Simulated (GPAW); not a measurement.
Consider Nb2CS2 (P-3m1).

```xyz
5
Lattice="3.2690 0.0000 0.0000 -1.6345 2.8310 0.0000 0.0000 0.0000 8.5470" Properties=species:S:1:pos:R:3 pbc="T T T"
Nb    1.6345    0.9437    7.3419
Nb    0.0000    1.8874    1.2051
S     1.6345    0.9437    2.8462
S     0.0000    1.8874    5.7008
C     0.0000    0.0000    0.0000
```

Absorber: atom 5, with 6 Nb at 2.24 Å (octahedral, site symmetry -3m). Method: GPAW, LDA, excited-electron core hole (neutral cell), 15-atom cell with 5.7 Å between holes, 5×5×3 k points, dipole transitions, Gaussian full width 0.9 eV up to 4 eV, rising linearly to 3.5 eV at 25 eV.

**Question.** What does the C K edge look like?

Main maxima up to 24 eV above the zero (height): 1.6 eV (2.50), 5.1 eV (2.39) and 10.6 eV (1.16). A K edge sees empty p states; the first features are C p mixed into the empty d states of the Nb neighbours, and the broad ones above probably into the cations' higher empty bands. The total-energy difference is 286.12 eV. One term is added: -6.67 eV, since the hole is spin-paired here and a spin-polarised one costs that much less in the free atom (computed apart). The photon energy is then 279.45 eV. The functional leaves an error in such absolute values: in the free atom LDA prices this hole 2.9 eV below PBE (computed apart), and PBE is itself good to a few eV.

The C K spectrum (energy from the lowest empty level; intensity scaled to a mean of 1 over the first 20 eV; polarised curves are means over the symmetry-equivalent atoms):

| E (eV) | isotropic | ε ⊥ c | ε ∥ c |
| --- | --- | --- | --- |
| -2.0 | 0.00 | 0.00 | 0.00 |
| -1.5 | 0.00 | 0.00 | 0.00 |
| -1.0 | 0.00 | 0.00 | 0.00 |
| -0.5 | 0.02 | 0.03 | 0.01 |
| 0.0 | 0.21 | 0.26 | 0.12 |
| 0.5 | 0.72 | 0.72 | 0.71 |
| 1.0 | 1.64 | 1.40 | 2.14 |
| 1.5 | 2.47 | 2.22 | 2.96 |
| 2.0 | 2.20 | 1.82 | 2.97 |
| 2.5 | 1.39 | 0.94 | 2.30 |
| 3.0 | 0.85 | 0.59 | 1.36 |
| 3.5 | 0.92 | 0.59 | 1.57 |
| 4.0 | 1.21 | 0.91 | 1.81 |
| 4.5 | 1.77 | 1.89 | 1.52 |
| 5.0 | 2.35 | 3.04 | 0.99 |
| 5.5 | 2.08 | 2.80 | 0.64 |
| 6.0 | 1.22 | 1.57 | 0.52 |
| 6.5 | 0.71 | 0.86 | 0.40 |
| 7.0 | 0.63 | 0.75 | 0.39 |
| 7.5 | 0.68 | 0.69 | 0.66 |
| 8.0 | 0.82 | 0.64 | 1.18 |
| 8.5 | 0.98 | 0.66 | 1.63 |
| 9.0 | 1.05 | 0.74 | 1.65 |
| 9.5 | 1.06 | 0.91 | 1.37 |
| 10.0 | 1.12 | 1.11 | 1.14 |
| 10.5 | 1.16 | 1.22 | 1.03 |
| 11.0 | 1.14 | 1.23 | 0.95 |
| 11.5 | 1.07 | 1.18 | 0.84 |
| 12.0 | 0.99 | 1.13 | 0.71 |
| 12.5 | 0.93 | 1.09 | 0.60 |
| 13.0 | 0.88 | 1.05 | 0.54 |
| 13.5 | 0.82 | 0.96 | 0.53 |
| 14.0 | 0.75 | 0.85 | 0.56 |
| 14.5 | 0.68 | 0.72 | 0.60 |
| 15.0 | 0.62 | 0.60 | 0.65 |
| 15.5 | 0.58 | 0.50 | 0.73 |
| 16.0 | 0.55 | 0.43 | 0.80 |
| 16.5 | 0.54 | 0.37 | 0.87 |
| 17.0 | 0.52 | 0.34 | 0.89 |
| 17.5 | 0.51 | 0.33 | 0.87 |
| 18.0 | 0.49 | 0.34 | 0.79 |
| 18.5 | 0.48 | 0.37 | 0.69 |
| 19.0 | 0.47 | 0.41 | 0.60 |
| 19.5 | 0.47 | 0.44 | 0.54 |
| 20.0 | 0.47 | 0.46 | 0.50 |
| 20.5 | 0.47 | 0.46 | 0.47 |
| 21.0 | 0.46 | 0.46 | 0.46 |
| 21.5 | 0.45 | 0.45 | 0.45 |
| 22.0 | 0.45 | 0.45 | 0.45 |
| 22.5 | 0.46 | 0.47 | 0.45 |
| 23.0 | 0.49 | 0.50 | 0.46 |
| 23.5 | 0.52 | 0.55 | 0.47 |
| 24.0 | 0.56 | 0.60 | 0.48 |
| 24.5 | 0.60 | 0.65 | 0.49 |
| 25.0 | 0.63 | 0.69 | 0.50 |
| 25.5 | 0.65 | 0.72 | 0.51 |
| 26.0 | 0.67 | 0.75 | 0.52 |
| 26.5 | 0.70 | 0.77 | 0.54 |
| 27.0 | 0.72 | 0.80 | 0.56 |
| 27.5 | 0.74 | 0.82 | 0.58 |
| 28.0 | 0.76 | 0.85 | 0.59 |
| 28.5 | 0.77 | 0.86 | 0.60 |
| 29.0 | 0.78 | 0.87 | 0.60 |
| 29.5 | 0.78 | 0.86 | 0.61 |
| 30.0 | 0.77 | 0.84 | 0.64 |
| 30.5 | 0.77 | 0.82 | 0.68 |
| 31.0 | 0.77 | 0.79 | 0.74 |
| 31.5 | 0.78 | 0.76 | 0.82 |
| 32.0 | 0.79 | 0.74 | 0.90 |

The unit cell's mesh shows no gap over 0.35 eV. That is right for a metallic compound; for a small-gap or correlated insulator it would be the fault of the functional or of the assumed magnetic order, and the hole would be screened too well. The holes are only 5.7 Å apart, so the shape is probably not converged with cell size; no larger cell was run here. The mesh is coarse (0.26 Å⁻¹ between points), so small maxima may be mesh ripples. The structure is a published determination, not relaxed.

Run times and hardware (GPAW, LDA, Nb2CS2, cutoff 430 eV), all on 4 MPI ranks of AMD EPYC 9R45 (Zen 5), shared host:

| run | atoms | k-mesh | spectrum's k-mesh | empty bands | core hole | wall time |
| --- | --- | --- | --- | --- | --- | --- |
| SCF | 5 | 9×9×3 | – | – | – | 7.7 s |
| core-level spectrum | 15 | 4×4×3 | 5×5×3 | 174 | XCH | 86 s |

[Banner, clock and machine lines of the logs are left out without a mark of their own.]

[Logs are printed without paths, hosts, clocks, repeated set-up lines and the standing remarks that a program may print on its own settings, such as how far it seeks lower states.]

[Hosts, paths, dates, database ids (printed as entryN), source tags and the programs' standing remarks are cut or masked in the printed files.]

[Lists of maxima count a maximum above −3 eV only where it reaches 4 % of the highest in the window and stands out from its surroundings by 2 % of it (1.5 % where it reaches 55 %); shoulders and weaker maxima are passed over, and of the rest the first, up to two pre-edge ones and the few strongest are named.]
